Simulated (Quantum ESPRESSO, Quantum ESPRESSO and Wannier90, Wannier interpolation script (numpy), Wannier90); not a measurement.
**FePt: Hall response under strain**

Aim: follow the Hall conductivities of FePt as the cell is strained.

Main program and level: Quantum ESPRESSO and Wannier90; PBE, plane waves, spinors with spin–orbit coupling; Wannier interpolation.

## (1) The starting structure

Symmetry: P4/mmm, No. 123, tetragonal system. Conventional cell: a = 2.724 Å, b = 2.724 Å, c = 3.720 Å, α = 90.00°, β = 90.00°, γ = 90.00°. Nearest to Fe lie 8 Pt at 2.68 Å and 4 Fe at 2.72 Å. Pt has 8 Fe at 2.68 Å and 4 Pt at 2.72 Å nearest. Farther neighbours are not listed.

The cell is taken from the Crystallography Open Database. 

## (2) SCF on spinors, Quantum ESPRESSO

Anomalous and spin Hall currents need spin–orbit coupling here, so the states are spinors from the start. The run fixes the density and the energy scale for the windows of the Wannier step. With the coupling on, the direction of the moments lowers the symmetry and decides which components may be finite.

Starting order: parallel moments, majority spin along (0.00, 0.00, 1.00).

Contents of scf.in:

```
&control
  calculation = 'scf', prefix = 'w', outdir = './tmp', pseudo_dir = './pseudo'
/
&system
  ibrav = 0, nat = 2, ntyp = 2
  ecutwfc = 77
  occupations = 'smearing', smearing = 'fd', degauss = 0.003675
  nbnd = 55
  noncolin = .true., lspinorb = .true.
  starting_magnetization(1) = 0.281, angle1(1) = 0.0000, angle2(1) = 0.0000
/
&electrons
  conv_thr = 1e-09, mixing_beta = 0.4, mixing_mode = 'plain', electron_maxstep = 100
/
CELL_PARAMETERS angstrom
 2.72350000 0.00000000 0.00000000
 0.00000000 2.72350000 0.00000000
 0.00000000 0.00000000 3.72000000
ATOMIC_SPECIES
 Fe 1.0 Fe.upf
 Pt 1.0 Pt.upf
ATOMIC_POSITIONS crystal
 Fe 0.00000000 0.00000000 0.00000000
 Pt 0.50000000 0.50000000 0.50000000
K_POINTS automatic
 8 8 6 0 0 0
```

Command:

```bash
OMP_NUM_THREADS=1 mpirun -n 8 pw.x -nk 8 -in scf.in > scf.out
```

Output:

```text
[excerpt: banner, timings and solver notes left out]
Program PWSCF v.7.5 starts
     bravais-lattice index     =            0
     lattice parameter (alat)  =       5.1467  a.u.
     unit-cell volume          =     186.2063 (a.u.)^3
     number of atoms/cell      =            2
     number of atomic types    =            2
     number of electrons       =        34.00
     number of Kohn-Sham states=           55
[...]
Called by *egterg:
     Called by h_psi:
                                        0.00s GPU  (     375 calls)
     General routines
     Parallel routines
=------------------------------------------------------------------------------=
   JOB DONE.
=------------------------------------------------------------------------------=
=------------------------------------------------------------------------------=
   JOB DONE.
=------------------------------------------------------------------------------=
[key lines of the parts left out:]
total magnetization       =    -0.00    -0.00     3.36 Bohr mag/cell
!    total energy              =    -512.30973995 Ry
the Fermi energy is    20.6895 ev
convergence has been achieved in  12 iterations
```

Run time: 26 s. Hardware: 8 MPI ranks of AMD EPYC 7B13 (Zen 3), shared host.

Numbers from this step:

```yaml
fermi_energy: 20.69 eV
magnetization: 0, 0, 3.36 μB
absolute_magnetization: 3.54 μB
```

The run ends ferromagnetic, in the typed pattern.

## (3) States on the Wannier mesh

This interface needs every point of a uniform mesh, without symmetry, and many empty states for the outer window.

Contents of nscf.in:

```
&control
  calculation = 'nscf', prefix = 'w', outdir = './tmp', pseudo_dir = './pseudo', verbosity = 'low'
/
&system
  ibrav = 0, nat = 2, ntyp = 2
  ecutwfc = 77
  occupations = 'smearing', smearing = 'fd', degauss = 0.003675
  nbnd = 90
  noncolin = .true., lspinorb = .true.
  starting_magnetization(1) = 0.281, angle1(1) = 0.0000, angle2(1) = 0.0000
  nosym = .true., noinv = .true.
/
&electrons
  conv_thr = 1e-09, mixing_beta = 0.4, mixing_mode = 'plain', electron_maxstep = 100, diago_full_acc = .true.
/
CELL_PARAMETERS angstrom
 2.72350000 0.00000000 0.00000000
 0.00000000 2.72350000 0.00000000
 0.00000000 0.00000000 3.72000000
ATOMIC_SPECIES
 Fe 1.0 Fe.upf
 Pt 1.0 Pt.upf
ATOMIC_POSITIONS crystal
 Fe 0.00000000 0.00000000 0.00000000
 Pt 0.50000000 0.50000000 0.50000000
K_POINTS crystal
100
 0.0000000000 0.0000000000 0.0000000000 0.01000000
 0.0000000000 0.0000000000 0.2500000000 0.01000000
 0.0000000000 0.0000000000 0.5000000000 0.01000000
 ... (the rest of the uniform mesh)
```

Command:

```bash
OMP_NUM_THREADS=1 mpirun -n 8 pw.x -nk 8 -in nscf.in > nscf.out
```

Output:

```text
[excerpt: banner, timings and solver notes left out]
[banner, memory and clock lines left out]
     bravais-lattice index     =            0
     lattice parameter (alat)  =       5.1467  a.u.
     unit-cell volume          =     186.2063 (a.u.)^3
     number of atoms/cell      =            2
     number of atomic types    =            2
     number of electrons       =        34.00
     number of Kohn-Sham states=           90
     kinetic-energy cutoff     =      77.0000  Ry
     charge density cutoff     =     308.0000  Ry
[...]
new r_m :   0.4055 (alat units)  2.0870 (a.u.) for type    2
     The potential is recalculated from file :
     ./tmp/w.save/charge-density
     Starting wfcs are   40 randomized atomic wfcs +   50 random wfcs
     Band Structure Calculation
     End of band structure calculation
     Number of k-points >= 100: set verbosity='high' to print the bands.
     the Fermi energy is    20.7068 ev
     (compare with:    20.6895 eV, computed in scf)
     XML data file, pseudopotentials, collected wavefunctions
                                        0.00s GPU  (     444 calls)
                                        0.00s GPU  (     444 calls)
```

Wall time 45 s (8 MPI ranks).

## (4) Overlaps, projections and spin matrices

Overlaps between neighbouring points give spreads and the position operator; the spin matrices serve the spin current.

Contents of pw2wan.in:

```
&inputpp
  outdir = './tmp', prefix = 'w', seedname = 'w'
  write_mmn = .true., write_amn = .true., write_spn = .true., spn_formatted = .true.
/
```

Command:

```bash
OMP_NUM_THREADS=1 mpirun -n 8 pw2wannier90.x -in pw2wan.in > pw2wannier90.out
```

Output:

```text
[excerpt: banner, timings and solver notes left out]
[banner, memory and clock lines left out]
     Reading nscf_save data
     ./tmp/w.save/
     IMPORTANT: XC functional enforced from input :
     Exchange-correlation= PBE
                           (   1   4   3   4   0   0   0)
     Any further DFT definition will be discarded
     Please, verify this is what you really want
     Reading collected, re-writing distributed wavefunctions
      Spin CASE ( non-collinear )
  Wannier mode is: standalone
  -----------------
  *** Reading nnkp
  -----------------
[...]
0.000000    0.000000    0.000000  1  1  1    1.000000
[... cut ...]
  *** Compute  A projections
  Number of local k points =      100
  AMN calculated
  ---------------
  *** Compute  M
  ---------------
  Number of local k points =      100
  MMN calculated
  ------------------
  *** Compute  Spin
  ------------------
  Number of local k points =      100
  SPIN calculated
  *** Orbital terms are not computed
  *** SHC terms are not computed
  ----------------
  *** Write bands
  ----------------
  *** Plot info is not printed
  *** Parity info is not printed
  ------------
  *** Stop pp
  ------------
     Internal routines:
     Internal routines:
```

Elapsed: 17 s, on 8 MPI ranks.

## (5) Wannier90

The subspace is chosen for smoothness across the zone with the frozen states kept; with no localisation steps the functions are the projections of the trial orbitals on that subspace.

Contents of w.win:

```
num_wann = 36
num_bands = 74
exclude_bands = 1-16
dis_win_max = 65.37
dis_froz_max = 23.69
dis_num_iter = 100
dis_conv_tol = 1e-7
dis_mix_ratio = 0.8
num_iter = 0
conv_tol = 1e-6
conv_window = 4
num_print_cycles = 50
guiding_centres = true
spinors = true
spn_formatted = true
write_u_matrices = true
begin projections
f=0.000000,0.000000,0.000000:s;p;d
f=0.500000,0.500000,0.500000:s;p;d
end projections
begin unit_cell_cart
ang
 2.72350000 0.00000000 0.00000000
 0.00000000 2.72350000 0.00000000
 0.00000000 0.00000000 3.72000000
end unit_cell_cart
begin atoms_frac
Fe 0.00000000 0.00000000 0.00000000
Pt 0.50000000 0.50000000 0.50000000
end atoms_frac
mp_grid = 5 5 4
begin kpoints
 0.0000000000 0.0000000000 0.0000000000
 0.0000000000 0.0000000000 0.2500000000
 0.0000000000 0.0000000000 0.5000000000
 ... (the rest of the uniform mesh)
end kpoints
```

Command:

```bash
OMP_NUM_THREADS=1 mpirun -n 8 wannier90.x w > wannier90.out
```

Output:

```text
[excerpt: banners, tables of k-points and intermediate centres left out]
                                    SYSTEM
                                    ------
                              Lattice Vectors (Ang)
                    a_1     2.723500   0.000000   0.000000
                    a_2     0.000000   2.723500   0.000000
                    a_3     0.000000   0.000000   3.720000
                   Unit Cell Volume:      27.59292  (Ang^3)
                        Reciprocal-Space Vectors (Ang^-1)
                    b_1     2.307026   0.000000   0.000000
[...]
 All done: wannier90 exiting
```

Hardware: 8 MPI ranks.

This step gave:

```yaml
gauge_invariant_spread: 24.16 Å²
diagonal_spread: 4.97e-4 Å²
off_diagonal_spread: 18.69 Å²
total_spread: 42.85 Å²
```

Interpolated by postw90 (geninterp) along a path through the zone, the model misses the run's bands near the Fermi energy by 18 meV r.m.s. (131 meV at most).

## (6) Interpolation on dense meshes

The Berry curvature peaks sharply where spin–orbit coupling splits states near the Fermi energy, so the sum is repeated on finer meshes, and a temperature smooths the occupation step.

A script takes Wannier90's subspace and gauge as they are, with no iterations of its own, and reads the exact spin matrices. Pairs of states closer than 0.02 eV are damped in the spin and orbital sums (the key broadening serves the optics alone). Meshes are rounded to multiples of the Wannier mesh, and the results are averaged over the point group, which imposes its zeros and equalities. Vectors are given as (σ_yz, σ_zx, σ_xy). The axis is that of the majority spin, which the programs print as a positive magnetization (up less down electrons); the magnetic moment of electrons points against their spin, so papers that count along it give the other sign.

Contents of berry.in:

```
seed = w
model = wannier90
reduce_mesh = true
fermi_energy = 20.68951
temperature = 300
threads = 8
electrons = 18
moments = 0.000 -0.000 3.030  -0.000 0.000 0.396
meshes = 35 35 28  75 75 60  110 110 88
outer_window = 10.87 65.37
frozen_window = 10.87 23.69
broadening = 0.1
plane = -0.0 -0.5 -0.5  0 1 0  0 0 1
plane_points = 61
node_window = 0.2
node_mesh = 14
```

Command:

```bash
python berry.py berry.in
```

Output:

```text
Wannier interpolation of Berry-phase quantities

 bands 74, functions 36, k-points 100 (5 5 4), neighbours 6
 states in the outer window: 66 to 72; frozen: 20 to 24
 subspace: Omega_I = 24.1570 A^2 [...]; least singular value of the projections 1.56e-01; [...]; share on the trial orbitals 0.9885
 total spread 42.8497 A^2
   n      centre (A)                     spread (A^2)
   1    0.0000    0.0000    0.0000     1.5739
   2    0.0000    0.0000    0.0000     1.6370
   3    0.0000    0.0000    0.0000     1.6276
   4    0.0000    0.0000    0.0000     1.7115
   5    0.0000    0.0000    0.0000     1.5980
   6    0.0000    0.0000    0.0000     1.6614
[...]
sums are averaged over 16 operations of the point group (8 with time reversal)
 Fermi level of the model for 18 electrons at 300 K: 20.7543 eV (+65 meV from the typed one)
 model ready after 8 s

 anomalous Hall conductivity at the Fermi level (S/cm)
   mesh            T = 0: yz          zx          xy    |  T: yz          zx          xy       seconds   points summed
   35   35   28          0.0         0.0      -847.5  |         0.0         0.0      -818.4      10.3     34300
   75   75   60          0.0         0.0      -801.7  |         0.0         0.0      -818.4       8.7     28800
  110  110   88          0.0         0.0      -816.7  |         0.0         0.0      -825.1      26.3     93600
 mesh 35 35 28: spin Hall z:xy x:yz y:zx     352.0     871.6     295.0; orbital    1465.6     954.7    1003.4; Nernst   0.000   0.000  -0.543
 mesh 75 75 60: spin Hall z:xy x:yz y:zx     347.9     925.2     286.4; orbital    1444.5     990.1    1008.5; Nernst   0.000   0.000  -0.290
 mesh 110 110 88: spin Hall z:xy x:yz y:zx     343.3     939.9     287.6; orbital    1446.0     999.0    1010.6; Nernst   0.000   0.000  -0.551
 largest part removed by the averaging on the shifted mesh 35 35 28 (noise of model and mesh): ahc 2, shc 111, ohc 56

 at the Fermi level, T = 300 K: states below 18.000, density of states 1.340 /eV a cell
 anomalous Nernst conductivity yz zx xy (A/(m K)):     0.000     0.000    -0.551
 plasma energies xx yy zz (eV):    6.473    6.473    5.538
 spin moment of the model (muB):    0.000    0.000    3.330
 orbital moment about the atoms (muB):   0.0000   0.0000   0.1467
 spin Hall conductivity ((hbar/e) S/cm); rows current, columns field
   x         0.0        0.0        0.0
             0.0        0.0      939.9
             0.0     -287.6        0.0
   y         0.0        0.0     -939.9
             0.0        0.0        0.0
           287.6        0.0        0.0
   z         0.0      343.3        0.0
          -343.3        0.0        0.0
             0.0        0.0        0.0
 orbital (atom-centred) Hall conductivity ((hbar/e) S/cm); rows current, columns field
   x         0.0        0.0        0.0
             0.0        0.0      999.0
             0.0    -1010.6        0.0
   y         0.0        0.0     -999.0
             0.0        0.0        0.0
          1010.6        0.0        0.0
   z         0.0     1446.0        0.0
         -1446.0        0.0        0.0
             0.0        0.0        0.0
[...]
curvature map on 61 x 61 points: largest |Omega| x y z (A^2)        0.0      264.4      384.7

 touching points of neighbouring bands within 0.2 eV: 9 found (3 s; the search isn't exhaustive)
    k (fractional)              lower band  E-EF (eV)  Chern number
  -0.2568  -0.2568  -0.1262       18       0.168 line or unresolved
   0.2568   0.2568   0.1262       18       0.168 line or unresolved
   0.2568   0.2568  -0.1262       18       0.168 line or unresolved
  -0.2568   0.2568   0.1262       18       0.168 line or unresolved
   0.2568  -0.2568   0.1262       18       0.168 line or unresolved
  -0.2568   0.2568  -0.1262       18       0.168 line or unresolved
   0.2568  -0.2568  -0.1262       18       0.168 line or unresolved
  -0.2568  -0.2568   0.1262       18       0.168 line or unresolved
   0.0000   0.0000  -0.2042       19       0.077       +1

 done after 60 s
```

Wall time 60 s (8 threads); peak memory 0.47 GiB.

Counting electrons on the dense mesh moves the Fermi energy by +65 meV from the typed one; the mesh and smearing of the self-consistent run and the miss of the model all enter. All sums of the script use the moved value.

The model follows the run's bands within 1.5 eV of the Fermi energy to 18 meV r.m.s. and 131 meV at worst, inside the 50 and 400 meV that were set as limits.

On the meshes from coarse to fine the Hall conductivity along the spin axis at 300 K reads -818, -818 and -825 S/cm. The last step changes it by under 1 %, so at the Fermi energy the sum has settled for this model.

On the meshes from coarse to fine the spin Hall component z:xy at 300 K reads 352, 348 and 343 (hbar/e) S/cm. The last step changes it by about 1 %, so at the Fermi energy the sum has settled for this model.

T = 300 K, mesh [110, 110, 88]. Table of anomalous Hall conductivity, xy by shift of the Fermi energy, zero at the neutral filling:

| shift of the Fermi energy (eV) | anomalous Hall conductivity, xy (S/cm) |
| --- | --- |
| -1.50 | -1233 |
| -1.40 | -1398 |
| -1.30 | -1646 |
| -1.20 | -1445 |
| -1.10 | -1394 |
| -1.00 | -1581 |
| -0.90 | -1554 |
| -0.80 | -2041 |
| -0.65 | -2086 |
| -0.55 | -1984 |
| -0.45 | -1419 |
| -0.35 | -1186 |
| -0.25 | -1103 |
| -0.15 | -984 |
| -0.05 | -867 |
| 0.00 | -825 |
| 0.05 | -792 |
| 0.15 | -717 |
| 0.25 | -618 |
| 0.35 | -480 |
| 0.45 | -86.6 |
| 0.55 | 258 |
| 0.65 | -65.2 |
| 0.80 | -72.4 |
| 0.90 | -285 |
| 1.00 | 266 |
| 1.10 | 798 |
| 1.20 | 1108 |
| 1.30 | 1101 |
| 1.40 | 1086 |
| 1.50 | 824 |

T = 300 K, mesh [110, 110, 88]. Table of spin Hall conductivity, z:xy by shift of the Fermi energy, zero at the neutral filling:

shift of the Fermi energy (eV), spin Hall conductivity, z:xy ((hbar/e) S/cm) and a bar from the least value:
```
    -1.50        485 #######
    -1.40        868 #########################
    -1.35        972 ##############################
    -1.25        876 ##########################
    -1.20        739 ###################
    -1.10        560 ###########
    -1.00        516 #########
    -0.95        460 ######
    -0.85        406 ####
    -0.75        593 ############
    -0.70        760 ####################
    -0.60        892 ##########################
    -0.55        906 ###########################
    -0.45        800 ######################
    -0.35        571 ###########
    -0.30        509 #########
    -0.20        429 #####
    -0.10        374 ##
    -0.05        355 #
     0.00        343 #
     0.05        335 
     0.10        329 
     0.20        325 
     0.30        331 
     0.35        337 #
     0.45        357 #
     0.55        430 #####
     0.60        416 ####
     0.70        414 ####
     0.75        439 #####
     0.85        433 #####
     0.95        573 ############
     1.00        625 ##############
     1.10        621 ##############
     1.20        641 ###############
     1.25        661 ################
     1.35        689 #################
     1.40        685 #################
     1.50        691 #################
```

## (7) The state with spin–orbit coupling, Quantum ESPRESSO

The cell is changed (volume strain -0.060, counted from the unstrained cell), and the chain is run anew.

Starting order: parallel moments, majority spin along (0.00, 0.00, 1.00).

The cell differs from the one that the last finished run ended in (a 2.724 → 2.668 Å, b 2.724 → 2.668 Å, c 3.720 → 3.644 Å).

scf.in, as its differences from that of step 2:

```diff
@@ -15,5 +15,5 @@
 CELL_PARAMETERS angstrom
- 2.72350000 0.00000000 0.00000000
- 0.00000000 2.72350000 0.00000000
- 0.00000000 0.00000000 3.72000000
+ 2.66790277 0.00000000 0.00000000
+ 0.00000000 2.66790277 0.00000000
+ 0.00000000 0.00000000 3.64406032
 ATOMIC_SPECIES
```

Command:

```bash
OMP_NUM_THREADS=1 mpirun -n 8 pw.x -nk 8 -in scf.in > scf.out
```

Output:

```text
[excerpt: banner, timings and solver notes left out]
[banner, memory and clock lines left out]
     bravais-lattice index     =            0
     lattice parameter (alat)  =       5.0416  a.u.
     unit-cell volume          =     175.0339 (a.u.)^3
     number of atoms/cell      =            2
     number of atomic types    =            2
     number of electrons       =        34.00
[...]
xc contribution           =     -83.41793177 Ry
     ewald contribution        =    -376.66521841 Ry
     total magnetization       =    -0.00     0.00     3.27 Bohr mag/cell
     absolute magnetization    =     3.43 Bohr mag/cell
     convergence has been achieved in  12 iterations
     XML data file, charge density, pseudopotentials, collected wavefunctions
                                        0.00s GPU  (     353 calls)
                                        0.00s GPU  (     353 calls)
[key lines of the parts left out:]
!    total energy              =    -512.30093011 Ry
the Fermi energy is    22.3292 ev
```

Wall time 25 s (8 MPI ranks).

This step gave:

```
Fermi energy           : 22.33 eV
magnetization          : 0, 0, 3.27 μB
absolute magnetization : 3.43 μB
```

The run ends ferromagnetic, in the typed pattern.

(Part 1 of 2 ends here.)

[Logs and program files are shortened in this print: banners, set-up blocks, solver, clock and traceback lines can be left out without a mark of their own.]

[Logs are printed without paths, hosts, clocks, repeated set-up lines and the standing remarks that a program may print on its own settings, such as how far it seeks lower states.]

[Hosts, paths, dates, database ids (printed as entryN), source tags and the programs' standing remarks are cut or masked in the printed files.]

[Where a cell is said to come from a database of computed structures, the database is the Materials Project.]

[Lattice constants of own cells that a recipe calls measured were typed without a cited source.]
